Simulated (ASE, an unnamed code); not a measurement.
# Molecular dynamics of H6C5N3ClO (Pnma) (128 atoms), part 2 of 3

Aim: follow H6C5N3ClO (Pnma) (128 atoms) for a short time with forces from DFT, then look at structure and electrons in the last frame.

unnamed code; Kohn-Sham DFT, PBE+D3(BJ), PAW (set soft_2), plane waves.

The cell: 48 H, 40 C, 24 N, 8 Cl and 8 O. The Brillouin zone is sampled at Γ only, in a cell whose shortest periodic width is 8 Å.

So far. Step 2 (Single point at the start): The r.m.s. force component of 0.50 eV/Å sets the starting point.

## Step 3: Dynamics started at 600 K

A Nosé–Hoover thermostat steers the temperature while disturbing the dynamics little. The time step is 0.5 fs, short enough for the stretching of bonds to hydrogen.

File input.yaml:

```yaml
crystal:
  lattice:
    - [7.6358, 0.0, 0.0]
    - [0.0, 13.1342, 0.0]
    - [0.0, 0.0, 13.746]
  atoms:
    [... the 128 atom lines of step 2 ...]
kpoints:
  mp_grid: { grid: [1, 1, 1] }
hamiltonian:
  xc: pbe
  dispersion: d3bj
scf:
  occupations: { method: fixed }
output:
  forces: true
md:
  timestep: 0.5
  n_steps: 362
  ensemble: nvt_nose_hoover
  temperature: 600
  initial_velocities: maxwell_boltzmann
  seed: 445
```

Command:

```sh
> dft run input.yaml --threads 4 --pin off --max-ram 8192MiB --backend cpu --events-out ev --progress --plain --runs-dir out
```

Numbers of over 12 decimals in the logs are rounded to 6 here.

Output:

```text
Warning: md: disabling space-group detection — thermal motion breaks the input geometry's symmetry, so no spatial operation reduces the k-mesh or symmetrises the density; time reversal is kept, so that k and −k are solved as one point where they differ and the mesh holds both, and exact exchange and, on two spinor components, a DFT+U term hold to it where the run has them: [...]
[...]
Crystal: 128 atoms, lattice volume = 1378.588 Å³
Basis set: ecut = 420 eV, 26943 PW (Γ), exchange–correlation on 108×180×192 points (8 copies of the dense FFT grid, shifted against one another)
Bands: 344, of which v1, the nominal top of the filled ones, is band 216 counted from 1 (215 counted from 0)
Symmetry: 1 space group operations
k-points: 1
[...]
SCF iter   1: F=—  HF=-33199.986862 eV  |F-HF|=—  |Δ(HF+E_count)|=         —  Δρ=5.79e-3  dr2=4.77e-1  ethr=1.77e-3  ⟨swp⟩=5.0  Hψ=1101  notcnv=0  defer=126
[...]
SCF iter   9: F=-33199.874040 eV  HF=-33199.874040 eV  |F-HF|=5.41e-8  |Δ(HF+E_count)|=   6.31e-7  Δρ=2.33e-6  dr2=8.43e-8  ethr=2.31e-11  ⟨swp⟩=4.0  Hψ=884  notcnv=0
SCF 1 converged in 9 iterations: F = -33199.874040 eV  dr2 = 8.43e-8
[...]
md step     0: t =     0.00 fs  T =   600.0 K  F+E_penalty+E_count = -33199.87404022 eV  E_kin = 9.849612 eV  conserved = -33190.02442830 eV  (9 SCF iters)
[... from here on, the SCF cycles and remarks between the steps are left out ...]
md step     1: t =     0.50 fs  T =   591.3 K  F+E_penalty+E_count = -33199.73065399 eV  E_kin = 9.707373 eV  conserved = -33190.02328178 eV  (8 SCF iters, 3 dispersion substeps)
md step     2: t =     1.00 fs  T =   570.3 K  F+E_penalty+E_count = -33199.38076525 eV  E_kin = 9.361321 eV  conserved = -33190.01945403 eV  (8 SCF iters, 3 dispersion substeps)
md step     3: t =     1.50 fs  T =   540.3 K  F+E_penalty+E_count = -33198.88389056 eV  E_kin = 8.869710 eV  conserved = -33190.01422197 eV  (8 SCF iters, 3 dispersion substeps)
md step     4: t =     2.00 fs  T =   506.4 K  F+E_penalty+E_count = -33198.32153054 eV  E_kin = 8.312370 eV  conserved = -33190.00927502 eV  (8 SCF iters, 3 dispersion substeps)
md step     5: t =     2.50 fs  T =   473.0 K  F+E_penalty+E_count = -33197.77120669 eV  E_kin = 7.765456 eV  conserved = -33190.00599593 eV  (5 SCF iters, 3 dispersion substeps)
md step     6: t =     3.00 fs  T =   443.5 K  F+E_penalty+E_count = -33197.28510121 eV  E_kin = 7.280680 eV  conserved = -33190.00486736 eV  (4 SCF iters, 3 dispersion substeps)
md step     7: t =     3.50 fs  T =   418.9 K  F+E_penalty+E_count = -33196.88213986 eV  E_kin = 6.877444 eV  conserved = -33190.00542401 eV  (4 SCF iters, 3 dispersion substeps)
md step     8: t =     4.00 fs  T =   398.9 K  F+E_penalty+E_count = -33196.55443101 eV  E_kin = 6.548790 eV  conserved = -33190.00673707 eV  (3 SCF iters, 3 dispersion substeps)
md step     9: t =     4.50 fs  T =   382.2 K  F+E_penalty+E_count = -33196.28115926 eV  E_kin = 6.274722 eV  conserved = -33190.00799183 eV  (4 SCF iters, 3 dispersion substeps)
md step    10: t =     5.00 fs  T =   367.6 K  F+E_penalty+E_count = -33196.04143571 eV  E_kin = 6.034784 eV  conserved = -33190.00875828 eV  (8 SCF iters, 3 dispersion substeps)
md step    11: t =     5.50 fs  T =   354.3 K  F+E_penalty+E_count = -33195.82173066 eV  E_kin = 5.815561 eV  conserved = -33190.00892236 eV  (4 SCF iters, 3 dispersion substeps)
md step    12: t =     6.00 fs  T =   342.0 K  F+E_penalty+E_count = -33195.61852623 eV  E_kin = 5.613547 eV  conserved = -33190.00847257 eV  (4 SCF iters, 3 dispersion substeps)
md step    13: t =     6.50 fs  T =   331.1 K  F+E_penalty+E_count = -33195.43897700 eV  E_kin = 5.435931 eV  conserved = -33190.00737492 eV  (4 SCF iters, 3 dispersion substeps)
md step    14: t =     7.00 fs  T =   322.9 K  F+E_penalty+E_count = -33195.30119758 eV  E_kin = 5.300792 eV  conserved = -33190.00566538 eV  (4 SCF iters, 3 dispersion substeps)
md step    15: t =     7.50 fs  T =   318.9 K  F+E_penalty+E_count = -33195.23301270 eV  E_kin = 5.235640 eV  conserved = -33190.00366896 eV  (4 SCF iters, 3 dispersion substeps)
md step    16: t =     8.00 fs  T =   321.1 K  F+E_penalty+E_count = -33195.26614285 eV  E_kin = 5.271462 eV  conserved = -33190.00213384 eV  (3 SCF iters, 3 dispersion substeps)
md step    17: t =     8.50 fs  T =   330.8 K  F+E_penalty+E_count = -33195.42416610 eV  E_kin = 5.430866 eV  conserved = -33190.00205653 eV  (3 SCF iters, 3 dispersion substeps)
md step    18: t =     9.00 fs  T =   348.0 K  F+E_penalty+E_count = -33195.70733992 eV  E_kin = 5.713435 eV  conserved = -33190.00414366 eV  (4 SCF iters, 3 dispersion substeps)
md step    19: t =     9.50 fs  T =   370.7 K  F+E_penalty+E_count = -33196.08228370 eV  E_kin = 6.085960 eV  conserved = -33190.00825562 eV  (4 SCF iters, 3 dispersion substeps)
md step    20: t =    10.00 fs  T =   395.0 K  F+E_penalty+E_count = -33196.48456283 eV  E_kin = 6.485134 eV  conserved = -33190.01328618 eV  (8 SCF iters, 3 dispersion substeps)
[...]
md step   171: t =    85.50 fs  T =   381.2 K  F+E_penalty+E_count = -33195.06732563 eV  E_kin = 6.257264 eV  conserved = -33190.00909271 eV  (4 SCF iters)
md step   172: t =    86.00 fs  T =   379.9 K  F+E_penalty+E_count = -33195.03851239 eV  E_kin = 6.236515 eV  conserved = -33190.00932956 eV  (4 SCF iters)
md step   173: t =    86.50 fs  T =   377.4 K  F+E_penalty+E_count = -33194.98873283 eV  E_kin = 6.195307 eV  conserved = -33190.00898598 eV  (4 SCF iters)
md step   174: t =    87.00 fs  T =   374.0 K  F+E_penalty+E_count = -33194.92416179 eV  E_kin = 6.139611 eV  conserved = -33190.00824542 eV  (4 SCF iters)
md step   175: t =    87.50 fs  T =   370.5 K  F+E_penalty+E_count = -33194.85752023 eV  E_kin = 6.081885 eV  conserved = -33190.00736387 eV  (4 SCF iters)
md step   176: t =    88.00 fs  T =   367.8 K  F+E_penalty+E_count = -33194.80405102 eV  E_kin = 6.037195 eV  conserved = -33190.00652871 eV  (4 SCF iters)
md step   177: t =    88.50 fs  T =   366.7 K  F+E_penalty+E_count = -33194.77824410 eV  E_kin = 6.019933 eV  conserved = -33190.00586871 eV  (4 SCF iters)
md step   178: t =    89.00 fs  T =   368.0 K  F+E_penalty+E_count = -33194.79124648 eV  E_kin = 6.041076 eV  conserved = -33190.00559719 eV  (4 SCF iters)
md step   179: t =    89.50 fs  T =   371.9 K  F+E_penalty+E_count = -33194.84722158 eV  E_kin = 6.104523 eV  conserved = -33190.00603267 eV  (4 SCF iters)
md step   180: t =    90.00 fs  T =   377.8 K  F+E_penalty+E_count = -33194.93861099 eV  E_kin = 6.202577 eV  conserved = -33190.00736192 eV  (8 SCF iters)
md step   181: t =    90.50 fs  T =   384.6 K  F+E_penalty+E_count = -33195.04375989 eV  E_kin = 6.313848 eV  conserved = -33190.00935016 eV  (4 SCF iters)
md step   182: t =    91.00 fs  T =   390.3 K  F+E_penalty+E_count = -33195.13095337 eV  E_kin = 6.407317 eV  conserved = -33190.01129616 eV  (4 SCF iters)
md step   183: t =    91.50 fs  T =   393.1 K  F+E_penalty+E_count = -33195.16936337 eV  E_kin = 6.453013 eV  conserved = -33190.01229733 eV  (4 SCF iters)
md step   184: t =    92.00 fs  T =   392.0 K  F+E_penalty+E_count = -33195.14284314 eV  E_kin = 6.435368 eV  conserved = -33190.01170413 eV  (4 SCF iters)
md step   185: t =    92.50 fs  T =   387.6 K  F+E_penalty+E_count = -33195.05963567 eV  E_kin = 6.362498 eV  conserved = -33190.00956954 eV  (5 SCF iters)
md step   186: t =    93.00 fs  T =   381.6 K  F+E_penalty+E_count = -33194.95129876 eV  E_kin = 6.265033 eV  conserved = -33190.00677374 eV  (4 SCF iters)
md step   187: t =    93.50 fs  T =   376.7 K  F+E_penalty+E_count = -33194.85939131 eV  E_kin = 6.183289 eV  conserved = -33190.00455880 eV  (3 SCF iters)
md step   188: t =    94.00 fs  T =   374.6 K  F+E_penalty+E_count = -33194.81697799 eV  E_kin = 6.149556 eV  conserved = -33190.00374529 eV  (4 SCF iters)
md step   189: t =    94.50 fs  T =   376.2 K  F+E_penalty+E_count = -33194.83609774 eV  E_kin = 6.175930 eV  conserved = -33190.00434679 eV  (4 SCF iters)
md step   190: t =    95.00 fs  T =   380.9 K  F+E_penalty+E_count = -33194.90701888 eV  E_kin = 6.253291 eV  conserved = -33190.00582250 eV  (8 SCF iters)
md step   191: t =    95.50 fs  T =   387.3 K  F+E_penalty+E_count = -33195.00612831 eV  E_kin = 6.358709 eV  conserved = -33190.00753956 eV  (4 SCF iters)
md step   192: t =    96.00 fs  T =   393.8 K  F+E_penalty+E_count = -33195.10582033 eV  E_kin = 6.465081 eV  conserved = -33190.00901028 eV  (3 SCF iters)
[...]
md step   355: t =   177.50 fs  T =   462.2 K  F+E_penalty+E_count = -33194.58386800 eV  E_kin = 7.587386 eV  conserved = -33190.00805057 eV  (4 SCF iters, 3 dispersion substeps)
md step   356: t =   178.00 fs  T =   469.6 K  F+E_penalty+E_count = -33194.69504495 eV  E_kin = 7.708357 eV  conserved = -33190.01109014 eV  (4 SCF iters, 3 dispersion substeps)
md step   357: t =   178.50 fs  T =   471.0 K  F+E_penalty+E_count = -33194.70680436 eV  E_kin = 7.732206 eV  conserved = -33190.01193079 eV  (4 SCF iters, 3 dispersion substeps)
md step   358: t =   179.00 fs  T =   465.9 K  F+E_penalty+E_count = -33194.60749794 eV  E_kin = 7.647747 eV  conserved = -33190.00993747 eV  (4 SCF iters, 3 dispersion substeps)
md step   359: t =   179.50 fs  T =   456.0 K  F+E_penalty+E_count = -33194.42847235 eV  E_kin = 7.485383 eV  conserved = -33190.00590181 eV  (4 SCF iters, 3 dispersion substeps)
md step   360: t =   180.00 fs  T =   445.0 K  F+E_penalty+E_count = -33194.23170383 eV  E_kin = 7.305070 eV  conserved = -33190.00177096 eV  (8 SCF iters, 3 dispersion substeps)
md step   361: t =   180.50 fs  T =   436.7 K  F+E_penalty+E_count = -33194.08053353 eV  E_kin = 7.168278 eV  conserved = -33189.99944624 eV  (5 SCF iters, 3 dispersion substeps)
md step   362: t =   181.00 fs  T =   433.2 K  F+E_penalty+E_count = -33194.01110140 eV  E_kin = 7.110614 eV  conserved = -33189.99956575 eV  (8 SCF iters, 3 dispersion substeps)
SCF converged after 8 iterations
Free energy (F): -33194.011101 eV
[...]
Internal energy: -33194.011101 eV  (E = F + TS)
E sigma→0 (E₀):  -33194.011101 eV
Fermi energy:    0.635668 eV
[...]
--- Forces (eV/Å), atoms counted from 1 ---
  atom   1  H      0.35266344    -0.35514600     0.05757262
  atom   2  H      0.04080197    -0.93159158    -0.18352531
  atom   3  H      0.94480028     0.44822747     1.52003864
  atom   4  H     -0.24627035    -0.58292130     0.68823555
  atom   5  H     -0.44610039    -0.23328838     0.05064036
  atom   6  H     -0.60607805     0.91874967     0.34293802
  atom   7  H     -0.45621619    -0.34060550    -0.33487385
  atom   8  H     -0.06471784    -0.01655592    -0.58217567
  atom   9  H     -0.79145424    -0.24224274     0.29017346
  atom  10  H      2.85594265    -0.87071085    -0.41915306
  atom  11  H     -0.94880469    -1.39430064    -0.60517144
  atom  12  H      0.29886958    -0.08825451     0.04246469
  atom  13  H     -0.44037974    -0.91293246    -0.46609962
  atom  14  H     -1.00438401    -1.46164128    -0.35037459
[...]
atom 127  O     -1.04205919     0.23206444     1.68564117
  atom 128  O     -1.01036812    -1.25804311    -3.16958927
  max |Σ_I F_I| component: 1.61e-4 eV/Å
--- MD trajectory: 362 steps, t = 0.0 → 181.0 fs ---
  final state: T = 433.2 K   F+E_penalty+E_count = -33194.01110140 eV   E_kin = 7.110614 eV
  conserved energy: peak-to-peak 2.592e-2 eV (2.025e-4 eV/atom) over 181.0 fs
```

The job ended after 32 min (4 threads of Arm Neoverse V2, shared host; peak memory 1.6 GiB; 2.1 h of CPU time).

The program notes that it switched symmetry off.

Rows from the run:

| time (fs) | T (K) | potential (meV/atom) | conserved (meV/atom) |
| --- | --- | --- | --- |
| 0.0 | 600 | 0.0 | 0.00 |
| 12.0 | 431 | 21.9 | 0.06 |
| 24.0 | 358 | 32.0 | 0.13 |
| 36.0 | 370 | 31.8 | 0.13 |
| 48.5 | 361 | 34.5 | 0.10 |
| 60.5 | 359 | 36.6 | 0.13 |
| 72.5 | 358 | 38.8 | 0.15 |
| 84.5 | 381 | 37.4 | 0.14 |
| 96.5 | 399 | 36.7 | 0.11 |
| 108.5 | 365 | 42.5 | 0.12 |
| 120.5 | 424 | 36.5 | 0.14 |
| 132.5 | 387 | 43.1 | 0.16 |
| 145.0 | 404 | 42.8 | 0.11 |
| 157.0 | 425 | 42.3 | 0.12 |
| 169.0 | 422 | 44.9 | 0.18 |
| 181.0 | 433 | 45.8 | 0.19 |

Mean square displacement from the first frame to the last: H 1.9 Å², C 0.14 Å², N 0.13 Å², Cl 0.26 Å², O 0.17 Å².

Mean square displacement against time lag:

```csv
time lag (fs),C (Å²),Cl (Å²),H (Å²),N (Å²),O (Å²)
0.5,2.1e-5,8.2e-6,2.3e-4,1.8e-5,1.6e-5
8.0,0.00449,0.00198,0.0389,0.00391,0.00357
11.5,0.00792,0.00394,0.0656,0.00705,0.00656
19.0,0.0145,0.00970,0.125,0.0135,0.0131
26.5,0.0208,0.0170,0.202,0.0194,0.0190
34.0,0.0286,0.0252,0.314,0.0262,0.0255
38.0,0.0327,0.0295,0.383,0.0299,0.0294
45.5,0.0401,0.0371,0.507,0.0368,0.0368
53.0,0.0486,0.0440,0.645,0.0439,0.0439
56.5,0.0529,0.0470,0.713,0.0473,0.0471
64.0,0.0618,0.0531,0.856,0.0544,0.0548
71.5,0.0706,0.0593,1.00,0.0628,0.0649
79.0,0.0793,0.0660,1.15,0.0731,0.0757
83.0,0.0835,0.0700,1.23,0.0789,0.0803
90.5,0.0899,0.0783,1.36,0.0891,0.0858
```

The drift taken off is the plain mean over atoms, not the centre of mass, so with hydrogen in the cell the heavy atoms' values at short lags are too large.

Over the second half of 181 fs the temperature averages 402 K with swings of 30 K r.m.s. The conserved energy stays within 0.20 meV/atom, peak to peak. From first frame to last H has the largest mean square displacement, 1.9 Å² at the end; the farthest move is 2.27 Å. The mean temperature of 402 K lies well off the 600 K of the input, so the thermostat hasn't yet brought the run to equilibrium. The run spans 0.18 ps, too short for its means to be equilibrium values.

## Step 4: Distances and neighbours late in the run

The g(r) is a mean over the second half.

Density 1.54 g/cm³, 10.77 Å³ an atom.

Mean of 14 frames. Pair distribution functions g(r), in bins of 0.2 Å:

| r (Å) | total | H-H | H-C | H-N | H-Cl | H-O | C-C |
| --- | --- | --- | --- | --- | --- | --- | --- |
| 1.00 | 1.45 | 0.00 | 6.20 | 0.00 | 0.00 | 0.00 | 0.00 |
| 1.20 | 1.45 | 0.00 | 5.20 | 0.00 | 0.00 | 0.00 | 0.00 |
| 1.40 | 2.21 | 0.00 | 0.00 | 0.00 | 0.00 | 0.00 | 1.56 |
| 1.60 | 0.28 | 0.71 | 0.00 | 0.00 | 0.00 | 0.00 | 0.92 |
| 1.80 | 1.02 | 6.26 | 0.00 | 0.00 | 0.00 | 0.06 | 0.00 |
| 2.00 | 0.41 | 0.30 | 0.55 | 0.02 | 0.00 | 5.11 | 0.00 |
| 2.20 | 0.85 | 0.32 | 0.96 | 0.16 | 0.00 | 2.87 | 2.92 |
| 2.40 | 0.81 | 0.31 | 0.07 | 0.64 | 0.07 | 0.42 | 1.22 |
| 2.60 | 0.80 | 0.74 | 0.33 | 1.51 | 0.51 | 0.63 | 0.07 |
| 2.80 | 0.60 | 0.68 | 0.35 | 1.29 | 1.72 | 0.91 | 0.00 |
| 3.00 | 0.60 | 0.71 | 0.50 | 1.27 | 2.00 | 0.88 | 0.04 |
| 3.20 | 0.89 | 0.78 | 0.84 | 1.14 | 2.38 | 1.01 | 0.49 |
| 3.40 | 1.03 | 0.77 | 0.93 | 0.82 | 1.91 | 1.05 | 0.64 |
| 3.60 | 1.26 | 0.91 | 1.00 | 0.63 | 1.52 | 0.79 | 1.89 |
| 3.80 | 1.29 | 0.99 | 1.30 | 0.93 | 1.17 | 1.07 | 1.48 |
| 4.00 | 1.21 | 1.13 | 1.43 | 0.99 | 1.03 | 0.96 | 1.72 |
| 4.20 | 1.15 | 1.15 | 1.33 | 1.18 | 0.99 | 0.86 | 1.58 |
| 4.40 | 1.08 | 1.05 | 1.31 | 1.33 | 1.07 | 0.75 | 1.06 |
| 4.60 | 1.12 | 0.91 | 1.29 | 1.51 | 1.05 | 0.86 | 1.25 |
| 4.80 | 1.09 | 0.87 | 1.25 | 1.43 | 1.15 | 0.99 | 0.99 |
| 5.00 | 0.99 | 0.79 | 1.17 | 1.20 | 1.00 | 1.15 | 0.78 |
| 5.20 | 0.86 | 0.91 | 1.04 | 1.23 | 0.62 | 0.83 | 0.60 |
| 5.40 | 0.87 | 0.87 | 0.94 | 1.18 | 0.85 | 0.73 | 0.58 |
| 5.60 | 0.85 | 0.91 | 0.95 | 1.13 | 0.72 | 1.00 | 0.53 |
| 5.80 | 0.84 | 0.87 | 0.96 | 1.15 | 0.85 | 1.04 | 0.49 |
| 6.00 | 0.85 | 0.91 | 0.93 | 1.11 | 1.07 | 0.84 | 0.59 |
| 6.20 | 0.85 | 0.98 | 0.80 | 0.98 | 0.92 | 0.97 | 0.87 |
| 6.40 | 0.95 | 0.99 | 0.87 | 0.87 | 0.77 | 0.99 | 0.94 |

(Continued in part 3 of 3.)

[Logs are printed without paths, hosts, clocks, repeated set-up lines and the standing remarks that a program may print on its own settings, such as how far it seeks lower states.]

[Hosts, paths, dates, database ids (printed as entryN), source tags and the programs' standing remarks are cut or masked in the printed files.]
